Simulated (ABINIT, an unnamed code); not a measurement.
# A GW chain in ABINIT: H4C (I-43m), part 2 of 3

Wanted: ground state, empty states, screening and self-energy for H4C (I-43m).

ABINIT 10.8.3.22 (patched build); LDA and many-body steps on it, plane waves. Known limits of the many-body steps: not at the basis limit.

So far. Step 2 (Ground state): The gap is direct, at Γ.

### Step 3. Bands along the symmetry lines

Level of this step: DFT, LDA, plane waves, norm-conserving pseudopotentials (ABINIT).

The cheap functional maps the bands first; the places of the edges decide which points the dearer methods must see.

File run.abi:

```
acell 3*1.0 Angstrom
rprim 
  -2.478924680900 2.478924680900 2.478924680900
  2.478924680900 -2.478924680900 2.478924680900
  2.478924680900 2.478924680900 -2.478924680900
ntypat 2
znucl 1 6
natom 5
typat 1 1 1 1 2
xred 
  0.000000000000 0.000000000000 0.746312870000
  0.746312870000 0.000000000000 0.000000000000
  0.000000000000 0.746312870000 0.000000000000
  0.253687130000 0.253687130000 0.253687130000
  0.000000000000 0.000000000000 0.000000000000
pp_dirpath "pseudos"
pseudos "H.upf, C.upf"
ecut 37
iscf -2
irdden 1
kptopt 0
nkpt 50
kpt 
  0.00000000 0.00000000 0.00000000
  0.06250000 -0.06250000 0.06250000
  0.12500000 -0.12500000 0.12500000
  0.18750000 -0.18750000 0.18750000
  0.25000000 -0.25000000 0.25000000
  0.31250000 -0.31250000 0.31250000
  0.37500000 -0.37500000 0.37500000
  0.43750000 -0.43750000 0.43750000
  0.50000000 -0.50000000 0.50000000
  0.43750000 -0.43750000 0.50000000
  0.37500000 -0.37500000 0.50000000
  0.31250000 -0.31250000 0.50000000
  0.25000000 -0.25000000 0.50000000
  0.18750000 -0.18750000 0.50000000
  0.12500000 -0.12500000 0.50000000
  0.06250000 -0.06250000 0.50000000
  0.00000000 0.00000000 0.50000000
  0.00000000 0.00000000 0.43750000
  0.00000000 0.00000000 0.37500000
  0.00000000 0.00000000 0.31250000
  0.00000000 0.00000000 0.25000000
  0.00000000 0.00000000 0.18750000
  0.00000000 0.00000000 0.12500000
  0.00000000 0.00000000 0.06250000
  0.00000000 0.00000000 0.00000000
  0.03125000 0.03125000 0.03125000
  0.06250000 0.06250000 0.06250000
  0.09375000 0.09375000 0.09375000
  0.12500000 0.12500000 0.12500000
  0.15625000 0.15625000 0.15625000
  0.18750000 0.18750000 0.18750000
  0.21875000 0.21875000 0.21875000
  0.25000000 0.25000000 0.25000000
  0.28125000 0.15625000 0.28125000
  0.31250000 0.06250000 0.31250000
  0.34375000 -0.03125000 0.34375000
  0.37500000 -0.12500000 0.37500000
  0.40625000 -0.21875000 0.40625000
  0.43750000 -0.31250000 0.43750000
  0.46875000 -0.40625000 0.46875000
  0.50000000 -0.50000000 0.50000000
  0.25000000 0.25000000 0.25000000
  0.21875000 0.21875000 0.28125000
  0.18750000 0.18750000 0.31250000
  0.15625000 0.15625000 0.34375000
  0.12500000 0.12500000 0.37500000
  0.09375000 0.09375000 0.40625000
  0.06250000 0.06250000 0.43750000
  0.03125000 0.03125000 0.46875000
  -0.00000000 0.00000000 0.50000000
istwfk *1
nband 11
nbdbuf 2
tolwfr 1e-08
nstep 40
prtwf 0
prtvol 0
indata_prefix "in"
outdata_prefix "out"
tmpdata_prefix "tmp"
```

On the command line:

```console
$ abinit run.abi > log
```

Numbers of over 12 decimals in the logs are rounded to 6 here.

Output:

```text
.Version 10.8.3.22 of ABINIT. v10.8.2 released Aug 2026.

 Symmetries : space group I-4 3 m (#217); Bravais cI (body-center cubic)
[... echo of the input left out ...]
== DATASET  1 ==================================================================
-   mpi_nproc: 1, omp_nthreads: -1 (-1 if OMP is not activated)

--- !DatasetInfo
iteration_state: {dtset: 1, }
dimensions: {natom: 5, nkpt: 50, mband: 11, nsppol: 1, nspinor: 1, nspden: 1, mpw: 4448, }
cutoff_energies: {ecut:  37.0, pawecutdg:  -1.0, }
electrons: {nelect:   8.00000000E+00, charge:   0.00000000E+00, occopt:   1.00000000E+00, tsmear:   1.00000000E-02, }

 Real(R)+Recip(G) space primitive vectors, cartesian coordinates (Bohr,Bohr^-1):
 R(1)= -4.6844887  4.6844887  4.6844887  G(1)=  0.0000000  0.1067352  0.1067352
 R(2)=  4.6844887 -4.6844887  4.6844887  G(2)=  0.1067352  0.0000000  0.1067352
 R(3)=  4.6844887  4.6844887 -4.6844887  G(3)=  0.1067352  0.1067352  0.0000000
 Unit cell volume ucvol=  4.1119383E+02 bohr^3
 Angles (23,13,12)=  1.09471221E+02  1.09471221E+02  1.09471221E+02 degrees

 getcut: wavevector=  0.0000  0.0000  0.0000  ngfft=  48  48  48
         ecut(hartree)=     37.000   => boxcut(ratio)=   2.16049

--- Pseudopotential description ------------------------------------------------
- H Generated using ONCVPSP code by D. R. Hamann
-  1.00000   1.00000  180309                  znucl, zion, pspdat
12 -1012 1 -1 1180                            pspcod,pspxc,lmax,lloc,mmax
     nproj     2     1
  pspatm : epsatm=    0.35439867
         --- l  ekb(1:nproj) -->
             0   -1.665338   -0.519510
             1   -0.275071
 pspatm: atomic psp has been read  and splines computed

- C Generated using ONCVPSP code by D. R. Hamann
-  6.00000   4.00000  180309                  znucl, zion, pspdat
12 -1012 1 -1 1234                            pspcod,pspxc,lmax,lloc,mmax
     nproj     2     2
  pspatm : epsatm=    4.35103003
         --- l  ekb(1:nproj) -->
             0    6.431505    0.400560
             1   -4.185684   -0.892924
 pspatm: atomic psp has been read  and splines computed

--------------------------------------------------------------------------------

================================================================================
 prteigrs : about to open file out_EIG
 Non-SCF case, kpt    1 (  0.00000  0.00000  0.00000), residuals and eigenvalues=
  1.42E-09  1.94E-09  4.64E-09  7.29E-09  7.84E-09  9.37E-10  4.20E-09  6.70E-09
[...]
-5.5230E-01 -2.5523E-01 -2.5523E-01 -2.5523E-01  1.2754E-02  1.9499E-01
  1.9499E-01  1.9499E-01  3.3780E-01  3.3780E-01  3.5895E-01
 Non-SCF case, kpt    2 (  0.06250 -0.06250  0.06250), residuals and eigenvalues=
  9.32E-10  7.76E-09  2.40E-09  4.34E-09  5.51E-09  1.35E-09  4.23E-09  4.89E-09
[...]
-5.5169E-01 -2.5697E-01 -2.5602E-01 -2.5602E-01  1.7723E-02  1.9243E-01
[...]
Non-SCF case, kpt   49 (  0.03125  0.03125  0.46875), residuals and eigenvalues=
[...]
-5.4373E-01 -2.8530E-01 -2.6533E-01 -2.5609E-01  8.7720E-02  1.3774E-01
  1.4702E-01  3.0232E-01  3.0964E-01  3.2036E-01  3.4397E-01
 Non-SCF case, kpt   50 ( -0.00000  0.00000  0.50000), residuals and eigenvalues=
[...]
-5.4376E-01 -2.8558E-01 -2.6510E-01 -2.5579E-01  8.6487E-02  1.3808E-01
  1.4795E-01  3.0597E-01  3.0690E-01  3.1944E-01  3.4338E-01

--- !ResultsGS
iteration_state: {dtset: 1, }
comment   : Summary of ground state results
lattice_vectors:
- [ -4.6844887,   4.6844887,   4.6844887, ]
- [  4.6844887,  -4.6844887,   4.6844887, ]
- [  4.6844887,   4.6844887,  -4.6844887, ]
lattice_lengths: [   8.11377,    8.11377,    8.11377, ]
lattice_angles: [109.471, 109.471, 109.471, ] # degrees, (23, 13, 12)
lattice_volume:   4.1119383E+02
convergence: {deltae:  0.000E+00, res2:  0.000E+00, residm:  9.903E-09, diffor:  0.000E+00, }
etotal    :  -8.35899161E+00
entropy   :   0.00000000E+00
fermie    :  -2.55225365E-01
cartesian_stress_tensor: null
pressure_GPa: null
xred      :
- [  9.1638E-20,   9.1638E-20,   7.4631E-01,  H]
- [  7.4631E-01,  -9.1638E-20,   1.2012E-17,  H]
- [ -9.1638E-20,   7.4631E-01,   1.1829E-17,  H]
- [  2.5369E-01,   2.5369E-01,   2.5369E-01,  H]
- [  0.0000E+00,   0.0000E+00,   0.0000E+00,  C]
cartesian_forces: null
force_length_stats: {min: null, max: null, mean: null, }

 Integrated electronic density in atomic spheres:
 ------------------------------------------------
 Atom  Sphere_radius  Integrated_density
[...]
================================================================================

 ----iterations are completed or convergence reached----

 Mean square residual over all n,k,spin=   44.292E-10; max=  99.033E-10
 reduced coordinates (array xred) for    5 atoms
[...]
cartesian coordinates (angstrom) at end:
    1      1.850053     1.850053    -1.850053
    2     -1.850053     1.850053     1.850053
    3      1.850053    -1.850053     1.850053
    4      0.628871     0.628871     0.628871
    5      0.000000     0.000000     0.000000
 length scales=  1.889726125908  1.889726125908  1.889726125908 bohr
              =  1.000000000000  1.000000000000  1.000000000000 angstroms
 prteigrs : about to open file out_EIG
 Eigenvalues (hartree) for nkpt=  50  k points:
 kpt#   1, nband= 11, wtk=  1.00000, kpt=  0.0000  0.0000  0.0000 (reduced coord)
[...]
kpt#   2, nband= 11, wtk=  1.00000, kpt=  0.0625 -0.0625  0.0625 (reduced coord)
[...]
kpt#   3, nband= 11, wtk=  1.00000, kpt=  0.1250 -0.1250  0.1250 (reduced coord)
[...]
kpt#  49, nband= 11, wtk=  1.00000, kpt=  0.0313  0.0313  0.4688 (reduced coord)
  -0.54373   -0.28530   -0.26533   -0.25609    0.08772    0.13774    0.14702    0.30232
   0.30964    0.32036    0.34397
 kpt#  50, nband= 11, wtk=  1.00000, kpt=  0.0000  0.0000  0.5000 (reduced coord)
  -0.54376   -0.28558   -0.26510   -0.25579    0.08649    0.13808    0.14795    0.30597
   0.30690    0.31944    0.34338

== END DATASET(S) ==============================================================
================================================================================

 -outvars: echo values of variables after computation  --------
            nband          11
             nkpt          50
          spgroup         217
 [... the other variables as echoed above ...]

 Calculation completed.
```

Hardware: 1 MPI rank of Arm Neoverse V2, shared host.

This step gave:

* gap: 7.292 eV
* k of the valence top: 0, 0, 0
* k of the conduction bottom: 0, 0, 0
* least direct gap: 7.292 eV

The gap is 7.292 eV, as in the run before at this level.

The electronic bands at the labelled points (eV, zero at the top of the highest filled band; v1 is the highest filled band, c1 the lowest empty one):

| point | v4 | v3 | v2 | v1 | c1 | c2 | c3 | c4 |
| --- | --- | --- | --- | --- | --- | --- | --- | --- |
| Γ | -8.08 | 0.00 | 0.00 | 0.00 | 7.29 | 12.25 | 12.25 | 12.25 |
| halfway | -7.88 | -0.45 | -0.29 | -0.29 | 9.05 | 11.92 | 12.10 | 12.10 |
| H | -7.69 | -0.58 | -0.58 | -0.58 | 10.41 | 10.41 | 13.38 | 13.38 |
| halfway | -7.77 | -0.71 | -0.43 | -0.31 | 10.28 | 10.56 | 12.01 | 12.50 |
| N | -7.85 | -0.83 | -0.27 | -0.02 | 9.30 | 10.70 | 10.97 | 15.27 |
| halfway | -7.97 | -0.43 | -0.14 | -0.01 | 8.22 | 11.49 | 11.50 | 13.38 |
| Γ | -8.08 | 0.00 | 0.00 | 0.00 | 7.29 | 12.25 | 12.25 | 12.25 |
| halfway | -7.93 | -0.55 | -0.11 | -0.11 | 8.62 | 11.13 | 11.13 | 13.95 |
| P | -7.83 | -0.43 | -0.43 | -0.43 | 10.46 | 10.46 | 10.46 | 13.10 |
| halfway | -7.79 | -0.61 | -0.61 | -0.17 | 10.61 | 10.61 | 10.63 | 14.30 |
| H | -7.69 | -0.58 | -0.58 | -0.58 | 10.41 | 10.41 | 13.38 | 13.38 |
| jump to P | -7.83 | -0.43 | -0.43 | -0.43 | 10.46 | 10.46 | 10.46 | 13.10 |
| halfway | -7.84 | -0.71 | -0.35 | -0.14 | 9.79 | 10.58 | 10.68 | 14.15 |
| N | -7.85 | -0.83 | -0.27 | -0.02 | 9.30 | 10.70 | 10.97 | 15.27 |

The electronic bands as a text plot (rows in eV, shown from -8.0 to 12.9 only):

```
   12.5 |++++++++++    +++        +++++++               +
   11.6 |    ++++        +++    ++++    +++           ++
   10.7 |        +++++++++++++++           ++++++++++++++++++++++
    9.9 |       +++      +++                 +++  +++       ++++
    9.0 |     ++            +++++          ++                   +
    8.1 |  +++                   ++      ++
    7.2 |++                        ++++++
    6.4 |
    5.5 |
    4.6 |
    3.8 |
    2.9 |
    2.0 |
    1.1 |
    0.3 |****              *****************      ***         ***
   -0.6 |  ************************     *************************
   -1.5 |
   -2.3 |
   -3.2 |
   -4.1 |
   -5.0 |
   -5.8 |
   -6.7 |
   -7.6 |    *********************       ************************
         Γ           H       N        Γ         P        H|P    N
```

### Step 4. Empty states on the mesh, 4×4×4 mesh, 37 bands

The sums over transitions need many empty states on a uniform mesh; this step solves for them.

File run.abi:

```
acell 3*1.0 Angstrom
rprim 
  -2.478924680900 2.478924680900 2.478924680900
  2.478924680900 -2.478924680900 2.478924680900
  2.478924680900 2.478924680900 -2.478924680900
ntypat 2
znucl 1 6
natom 5
typat 1 1 1 1 2
xred 
  0.000000000000 0.000000000000 0.746312870000
  0.746312870000 0.000000000000 0.000000000000
  0.000000000000 0.746312870000 0.000000000000
  0.253687130000 0.253687130000 0.253687130000
  0.000000000000 0.000000000000 0.000000000000
pp_dirpath "pseudos"
pseudos "H.upf, C.upf"
ecut 37
ngkpt 4 4 4
nshiftk 1
shiftk 0 0 0
kptopt 1
chksymbreak 0
iscf -2
irdden 1
istwfk *1
nband 37
nbdbuf 4
tolwfr 1e-09
nstep 60
prtvol 0
indata_prefix "in"
outdata_prefix "out"
tmpdata_prefix "tmp"
```

On the command line:

```console
$ abinit run.abi > log
```

Output:

```text
.Version 10.8.3.22 of ABINIT. v10.8.2 released Aug 2026.

 Symmetries : space group I-4 3 m (#217); Bravais cI (body-center cubic)
[... echo of the input left out ...]
== DATASET  1 ==================================================================
-   mpi_nproc: 1, omp_nthreads: -1 (-1 if OMP is not activated)

--- !DatasetInfo
iteration_state: {dtset: 1, }
dimensions: {natom: 5, nkpt: 8, mband: 37, nsppol: 1, nspinor: 1, nspden: 1, mpw: 4434, }
cutoff_energies: {ecut:  37.0, pawecutdg:  -1.0, }
electrons: {nelect:   8.00000000E+00, charge:   0.00000000E+00, occopt:   1.00000000E+00, tsmear:   1.00000000E-02, }

 Real(R)+Recip(G) space primitive vectors, cartesian coordinates (Bohr,Bohr^-1):
 R(1)= -4.6844887  4.6844887  4.6844887  G(1)=  0.0000000  0.1067352  0.1067352
 R(2)=  4.6844887 -4.6844887  4.6844887  G(2)=  0.1067352  0.0000000  0.1067352
 R(3)=  4.6844887  4.6844887 -4.6844887  G(3)=  0.1067352  0.1067352  0.0000000
 Unit cell volume ucvol=  4.1119383E+02 bohr^3
 Angles (23,13,12)=  1.09471221E+02  1.09471221E+02  1.09471221E+02 degrees

 getcut: wavevector=  0.0000  0.0000  0.0000  ngfft=  48  48  48
         ecut(hartree)=     37.000   => boxcut(ratio)=   2.16049

--- Pseudopotential description ------------------------------------------------
- H Generated using ONCVPSP code by D. R. Hamann
-  1.00000   1.00000  180309                  znucl, zion, pspdat
12 -1012 1 -1 1180                            pspcod,pspxc,lmax,lloc,mmax
     nproj     2     1
  pspatm : epsatm=    0.35439867
         --- l  ekb(1:nproj) -->
             0   -1.665338   -0.519510
             1   -0.275071
 pspatm: atomic psp has been read  and splines computed

- C Generated using ONCVPSP code by D. R. Hamann
-  6.00000   4.00000  180309                  znucl, zion, pspdat
12 -1012 1 -1 1234                            pspcod,pspxc,lmax,lloc,mmax
     nproj     2     2
  pspatm : epsatm=    4.35103003
         --- l  ekb(1:nproj) -->
             0    6.431505    0.400560
             1   -4.185684   -0.892924
 pspatm: atomic psp has been read  and splines computed

--------------------------------------------------------------------------------

================================================================================
 prteigrs : about to open file out_EIG
 Non-SCF case, kpt    1 (  0.00000  0.00000  0.00000), residuals and eigenvalues=
  3.53E-10  1.35E-10  7.18E-10  8.62E-10  1.74E-10  1.52E-10  2.16E-10  3.50E-10
  7.18E-11  1.82E-10  4.76E-11  7.80E-11  1.62E-10  3.79E-10  4.45E-10  7.73E-10
  1.89E-10  7.52E-10  5.91E-10  9.44E-11  2.58E-10  8.41E-10  9.06E-11  1.03E-10
[...]
8.82E-10  7.62E-10  1.67E-10  1.77E-05  7.72E-05
 -5.5230E-01 -2.5523E-01 -2.5523E-01 -2.5523E-01  1.2754E-02  1.9499E-01
  1.9499E-01  1.9499E-01  3.3780E-01  3.3780E-01  3.5895E-01  3.5895E-01
  3.5895E-01  5.1773E-01  5.1773E-01  5.1773E-01  5.9036E-01  6.7893E-01
  6.7893E-01  7.4308E-01  7.4308E-01  7.4308E-01  8.8537E-01  9.1486E-01
  9.1486E-01  9.1486E-01  1.0488E+00  1.1601E+00  1.1601E+00  1.1601E+00
  1.1634E+00  1.1634E+00  1.1634E+00  1.1735E+00  1.1735E+00  1.2210E+00
  1.2210E+00
 prteigrs : prtvol=0 or 1, do not print more k-points.

--- !ResultsGS
iteration_state: {dtset: 1, }
comment   : Summary of ground state results
lattice_vectors:
- [ -4.6844887,   4.6844887,   4.6844887, ]
- [  4.6844887,  -4.6844887,   4.6844887, ]
- [  4.6844887,   4.6844887,  -4.6844887, ]
lattice_lengths: [   8.11377,    8.11377,    8.11377, ]
lattice_angles: [109.471, 109.471, 109.471, ] # degrees, (23, 13, 12)
lattice_volume:   4.1119383E+02
convergence: {deltae:  0.000E+00, res2:  0.000E+00, residm:  9.720E-10, diffor:  0.000E+00, }
etotal    :  -8.35899161E+00
entropy   :   0.00000000E+00
fermie    :  -2.55225365E-01
cartesian_stress_tensor: null
pressure_GPa: null
xred      :
- [  9.1638E-20,   9.1638E-20,   7.4631E-01,  H]
- [  7.4631E-01,  -9.1638E-20,   1.2012E-17,  H]
- [ -9.1638E-20,   7.4631E-01,   1.1829E-17,  H]
- [  2.5369E-01,   2.5369E-01,   2.5369E-01,  H]
- [  0.0000E+00,   0.0000E+00,   0.0000E+00,  C]
cartesian_forces: null
force_length_stats: {min: null, max: null, mean: null, }

 Integrated electronic density in atomic spheres:
 ------------------------------------------------
 Atom  Sphere_radius  Integrated_density
[...]
================================================================================

 ----iterations are completed or convergence reached----

 Mean square residual over all n,k,spin=   39.269E-11; max=  97.197E-11
 reduced coordinates (array xred) for    5 atoms
[...]
0.253687130000      0.253687130000      0.253687130000
       0.000000000000      0.000000000000      0.000000000000

 cartesian coordinates (angstrom) at end:
    1      1.850053     1.850053    -1.850053
    2     -1.850053     1.850053     1.850053
    3      1.850053    -1.850053     1.850053
    4      0.628871     0.628871     0.628871
    5      0.000000     0.000000     0.000000
 length scales=  1.889726125908  1.889726125908  1.889726125908 bohr
              =  1.000000000000  1.000000000000  1.000000000000 angstroms
 prteigrs : about to open file out_EIG
 Eigenvalues (hartree) for nkpt=   8  k points:
 kpt#   1, nband= 37, wtk=  0.01563, kpt=  0.0000  0.0000  0.0000 (reduced coord)
[...]
0.59036    0.67893    0.67893    0.74308    0.74308    0.74308    0.88537    0.91486
   0.91486    0.91486    1.04885    1.16010    1.16010    1.16010    1.16338    1.16338
   1.16338    1.17351    1.17351    1.22097    1.22097
 prteigrs : prtvol=0 or 1, do not print more k-points.

== END DATASET(S) ==============================================================
================================================================================

 -outvars: echo values of variables after computation  --------
            nband          37
             nkpt           8
          spgroup         217
 [... the other variables as echoed above ...]

 Calculation completed.
```

This step gave:

| Property | Result |
| --- | --- |
| gap | 7.292 eV |
| k of the valence top | 0, 0, 0 |
| k of the conduction bottom | 0, 0, 0 |
| least direct gap | 7.292 eV |
| k points computed | 8 |
| lowest point of the top converged band, above the valence top | 34.81 eV |

On this mesh the gap is 7.292 eV.

(Continued in part 3 of 3.)

[Paths, hosts, dates, memory and timing lines, banners, echoed tables and standing remarks are left out of the program output.]

[Logs are printed without paths, hosts, clocks, repeated set-up lines and the standing remarks that a program may print on its own settings, such as how far it seeks lower states.]

[Runs of the session that timed out or met a known fault of the program may be left out.]

[Hosts, paths, dates, database ids (printed as entryN), source tags and the programs' standing remarks are cut or masked in the printed files.]

[G0W0 gaps are taken among the corrected bands and points alone; a level outside them can change the order at an edge.]

[Where the unnamed code stands beside ABINIT at settings called matched, ABINIT's density can come from a denser mesh and the files from another edition; pairs whose starting gaps differed by over 0.03 eV were left out, so agreement reads better than it is.]
